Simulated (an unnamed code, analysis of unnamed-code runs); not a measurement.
# Bond-centred H in GaP: charge-transition level against experiment, part 2 of 2

Subject: bond-centred H in GaP. Wanted: its charge-transition level, in one set-up (LDA, 64-site cell, LDA lattice, 420 eV, k: the single point 1/4 1/4 1/4 then 2x2x2 shifted 0.5 0.5 0.5). The model is a cell of 64 host atoms with 1 H put in. The level is the Fermi energy at which two charge states have equal formation energy, after a correction for the images of the charge. A local or semilocal functional is the cheapest first rung.

unnamed code; LDA, 64-site cell, LDA lattice, 420 eV, k: the single point 1/4 1/4 1/4 then 2x2x2 shifted 0.5 0.5 0.5.

So far: The structure; Relaxation, charge +1.

## 3. Single point, charge +1

The relaxed structure is kept, and the final numbers are taken at the final level and k-points.

This step: plane-wave PAW DFT, LDA; single point of a defect supercell.

The input, point0/input.yaml:

```yaml
crystal:
  lattice:
    - [10.78263531, 0.0, 0.0]
    - [0.0, 0.0, -10.78263531]
    - [0.0, 10.78263531, 0.0]
  atoms:
    - { symbol: Ga, position: [-0.000350484, -0.00041801, 0.000194858] }
    - { symbol: Ga, position: [-0.000666068, 0.249135526, 0.250137521] }
[... 9 atom lines left out ...]
    - { symbol: Ga, position: [0.244990318, 0.244899167, 0.494918495] }
[... 3 atom lines left out ...]
    - { symbol: P, position: [0.356162015, 0.355875365, 0.644144486] }
[... 6 atom lines left out ...]
    - { symbol: P, position: [0.371876734, 0.628792893, 0.370211639] }
[... 3 atom lines left out ...]
    - { symbol: Ga, position: [0.243184518, 0.502368419, 0.757413452] }
[... 3 atom lines left out ...]
    - { symbol: P, position: [0.375477897, 0.62498847, 0.875043935] }
[... 6 atom lines left out ...]
    - { symbol: P, position: [0.628784813, 0.372092646, 0.370280639] }
[... 3 atom lines left out ...]
    - { symbol: Ga, position: [0.502422535, 0.242859765, 0.75763797] }
[... 3 atom lines left out ...]
    - { symbol: P, position: [0.625040176, 0.375314947, 0.875096855] }
[... 10 atom lines left out ...]
    - { symbol: Ga, position: [0.530300367, 0.530519249, 0.469560016] }
    - { symbol: Ga, position: [0.49842719, 0.752085018, 0.750386829] }
[... 2 atom lines left out ...]
    - { symbol: P, position: [0.630019037, 0.629905105, 0.627778321] }
[... 3 atom lines left out ...]
    - { symbol: H, position: [0.439685289, 0.438292679, 0.580853804] }
  host:
    repeats: [2, 2, 2]
    atoms:
      - { symbol: Ga, position: [0.0, 0.0, 0.0] }
      - { symbol: Ga, position: [0.0, 0.5, 0.5] }
      # ... 6 more atoms of the perfect host
total_charge: 1
basis:
  ecutwfc: 420
  xc_grid: 2
hamiltonian:
  xc: lda
kpoints:
  mp_grid: { grid: [2, 2, 2], shift: [0.5, 0.5, 0.5] }
scf:
  occupations: { method: fermi_dirac, width: 0.01 }
  max_iter: 120
output:
  forces: true
  charged_corrections:
    epsilon: 10.64
    static_epsilon: 12.49
    defect_position: [0.442568, 0.450578, 0.580645]
  eigenvalues: true
checkpoint:
  write: "../point0.run"
  compress: false
  write_wavefunctions: true
  write_every: 100000
```

Command:

```sh
$ dft run input.yaml --threads 2 --pin off --max-ram 4710MiB --backend cpu --events-out ev --progress --plain --runs-dir out
```

Numbers of over 12 decimals in the logs are rounded to 6 here.

Log:

```text
[...]
Crystal: 65 atoms, lattice volume = 1253.646 Å³
Basis set: ecut = 420 eV, 24405 PW (Γ), exchange–correlation on 150×150×150 points (8 copies of the dense FFT grid, shifted against one another)
Bands: 353, of which v1, the nominal top of the filled ones, is band 288 counted from 1 (287 counted from 0)
Symmetry: 1 space group operations
[...]
k-points: 4 of 8 (time reversal used)
[...]
SCF iter   1: F=—  HF=-141903.108045 eV  |F-HF|=—  |Δ(HF+E_count)|=         —  Δρ=7.21e-3  dr2=1.04e0  ethr=1.77e-3  ⟨swp⟩=8.0  Hψ=5916  notcnv=0
[...]
SCF iter   9: F=-141902.699337 eV  HF=-141902.699337 eV  |F-HF|=8.66e-8  |Δ(HF+E_count)|=   5.78e-7  Δρ=2.80e-6  dr2=7.19e-8  ethr=1.74e-11  ⟨swp⟩=11.0  Hψ=7678  notcnv=0
SCF 1 converged in 9 iterations: F = -141902.699337 eV  dr2 = 7.19e-8
[...]
SCF converged after 9 iterations
Free energy (F): -141902.699337 eV
[...]
[... 6 atoms left out ...]
  atom  23  P      0.01648253     0.02602661    -0.04215933
  [... 3 atoms left out ...]
  atom  27  Ga    -0.01342992    -0.02116062     0.01133722
  [... 3 atoms left out ...]
  atom  31  P      0.00194586     0.00475381    -0.01011464
  [... 6 atoms left out ...]
  atom  38  P      0.04199344     0.02097753    -0.01095196
  [... 3 atoms left out ...]
  atom  42  Ga    -0.01535081    -0.02022818     0.01512038
  [... 14 atoms left out ...]
  atom  57  Ga    -0.03914882    -0.01292194     0.04126620
  [... 3 atoms left out ...]
  atom  61  P      0.01300583    -0.04378044    -0.01850116
  [... 3 atoms left out ...]
  atom  65  H     -0.00735000    -0.01898570     0.00640589
  max |Σ_I F_I| component: 4.08e-6 eV/Å
--- Charged-cell corrections in eV (Makov–Payne, q = +1.000 e, ε = 10.640 of the electrons, 12.490 with the ions) ---
[...]
E_corr1          = +0.178057  (monopole, q²α_M/2εL)
  F Makov-Payne    = n/a  (the rows are of the electrons' constant alone; dft place-levels tells what screens the charge)
[...]
--- Band table (eV) ---
[...]
[... further k-points left out ...]
[key lines of the parts left out:]
Fermi energy:    7.779681 eV
```

Elapsed: 5.4 min, on 2 threads of Arm Neoverse V1, shared host; peak memory 2.9 GiB; 11 min of CPU time.

Reading the cycles: dr2 is the Hartree energy of the density residual (eV), the measure of convergence; HF is the Harris–Foulkes estimate of the energy, which meets the free energy F at convergence.

This step gave:

```
free energy : -141902.6993 eV
```

The other runs of this kind differ in structure, charge or spin alone:

| run | outcome | energy less the first (eV) | moment (μB) | time |
| --- | --- | --- | --- | --- |
| single point, charge +1 | converged | 0.0000 | 0.00 | 5.4 min |
| single point, charge 0 | converged | 8.5804 | 1.00 | 16 min |

## 4. Charge-transition levels

A charged cell feels its images and has its own zero of potential; this step corrects both and places the level between the host's band edges.

This step: place-levels on LDA runs: charge-transition levels with image-charge correction and potential alignment at the atomic sites.

The input, levels.yaml:

```yaml
host:
  run: host.point.run
  levels_from: { run: edges.run }
states: [point0.run, point1.run]
geometry_from:
  point0.run: relax0.run
  point1.run: relax1.run
  host.point.run: host.relax.run
```

Command:

```sh
$ dft place-levels levels.yaml -- --threads 2 --pin off --max-ram 4710MiB
```

Log:

```text
(+1/0) 1.164 eV above the valence edge, 0.217 eV under the conduction edge
  edges by lda of host.levels_from (edges.run), its mesh sampled to repeats of 26.69 Å (the valence edge +0.249 eV and the conduction edge -0.322 eV from those of the host's own run), gap 1.380 eV; the host is sampled to repeats of 30.50 Å
  the defect's cells are sampled to repeats of 30.50 Å, like sampling
  charge +1: -141902.5460 eV with its correction of +0.153 eV, at epsilon 12.49, aligned at sites: +0.0010 eV, mean over 32 atomic sites at or beyond 5.39 Å from the defect at [0.4426, 0.4506, 0.5806], with -0.000365 for the charge's moments and without [...]
  charge 0: +0.000 eV for its dipole among its images, +0.000 omitted
  of states[0] (point0.run): how wide its charge is, is not read beside other atoms or cores, and a band state would take no correction. [...]
  of states[1] (point1.run): its displacements don't fall off away from the defect: farther atoms stand 0.015 Å off the host's places. [...]
```

Run time: 0.19 s. Hardware: 2 threads.

Numbers from this step:

* gap: 1.380 eV

## 5. What came out

* static dielectric constant used: 12.5
* band gap of the host: 1.38 eV
* (plus 1/0) level below the conduction-band bottom: 0.22 eV
* time of the whole chain: 45 min on 2 threads

What this shows: (+1/0) level below the conduction-band bottom: computed 0.22 eV, measured 0.15 eV (muonium); 0.07 eV deeper than the measurement. The level is counted in a gap of 1.38 eV, and the correction is screened by a dielectric constant of 12.5 from a linear-response run on the host (LDA). Levels hang on the band edges, which semilocal functionals place too close together.

[Logs are printed without paths, hosts, clocks, repeated set-up lines and the standing remarks that a program may print on its own settings, such as how far it seeks lower states.]

[Hosts, paths, dates, database ids (printed as entryN), source tags and the programs' standing remarks are cut or masked in the printed files.]

[For some hosts the program warned that the k-mesh of the response run may be too coarse for force constants and the static dielectric constant; such warnings are not shown here.]
